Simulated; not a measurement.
Records of electronic-structure calculations.

```xyz
10
Lattice="2.577 1.488 4.594 -2.577 1.488 4.594 0.000 -2.976 4.594" Properties=species:S:1:pos:R:3 pbc="T T T" subject="LiTaO3 (R3c): band gap by G0W0 on HSE06" method="G0W0 on HSE06, plane waves, PAW (and 1 further level or step)" program="unnamed code" settings_of_one_run="cutoff 420 eV, 4×4×4 k-mesh, default PAW, empty bands 579, screening cutoff 180 eV, screening contour deformation, QP bands (v3, c3)" cost="2 runs, 2 min in all on 1 × NVIDIA H100 80GB HBM3 (shared by 6 runs) with 3 threads of AMD EPYC 7R13 (Zen 3), shared host (the runs of this entry)" notes="In doubt: masses and optical values from hybrid runs of this build are listed as unsure (in some of the runs), which bears on the screening that GW takes from such a start. The cell and positions come from the Crystallography Open Database and are kept as given unless a step says otherwise. Limits: no spin-orbit coupling." hse06_gap_over_mesh_and_listed_points="5.414 eV, from k = (-0.150, -0.150, -0.150) to k = Γ" g0w0_hse06_gap_over_all_13_irreducible_mesh_points="6.055 eV, direct, at k = Γ" gw_settings="4×4×4 mesh, 579 empty bands, screening to 180 eV" known_limits="finite bands, screening cutoff and k mesh; no spin-orbit coupling in G0W0"
Li    0.000    0.000    3.870
Li    0.000    0.000   10.762
Ta    0.000    0.000    0.012
Ta    0.000    0.000    6.904
O    -0.630   -1.443    5.556
O     1.565    0.176    5.556
O    -0.935    1.267    5.556
O    -1.642   -0.221    7.854
O     0.630    1.533    7.854
O     1.012   -1.312    7.854
```

[Paths, hosts, dates, memory and timing lines, banners, echoed tables and standing remarks are left out of the program output.]

[Logs are printed without paths, hosts, clocks, repeated set-up lines and the standing remarks that a program may print on its own settings, such as how far it seeks lower states.]

[Runs of the session that timed out or met a known fault of the program may be left out.]

[Cells called generated may have been cut or substituted from an entry of the Crystallography Open Database or the Materials Project.]

[Hosts, paths, dates, database ids (printed as entryN), source tags and the programs' standing remarks are cut or masked in the printed files.]
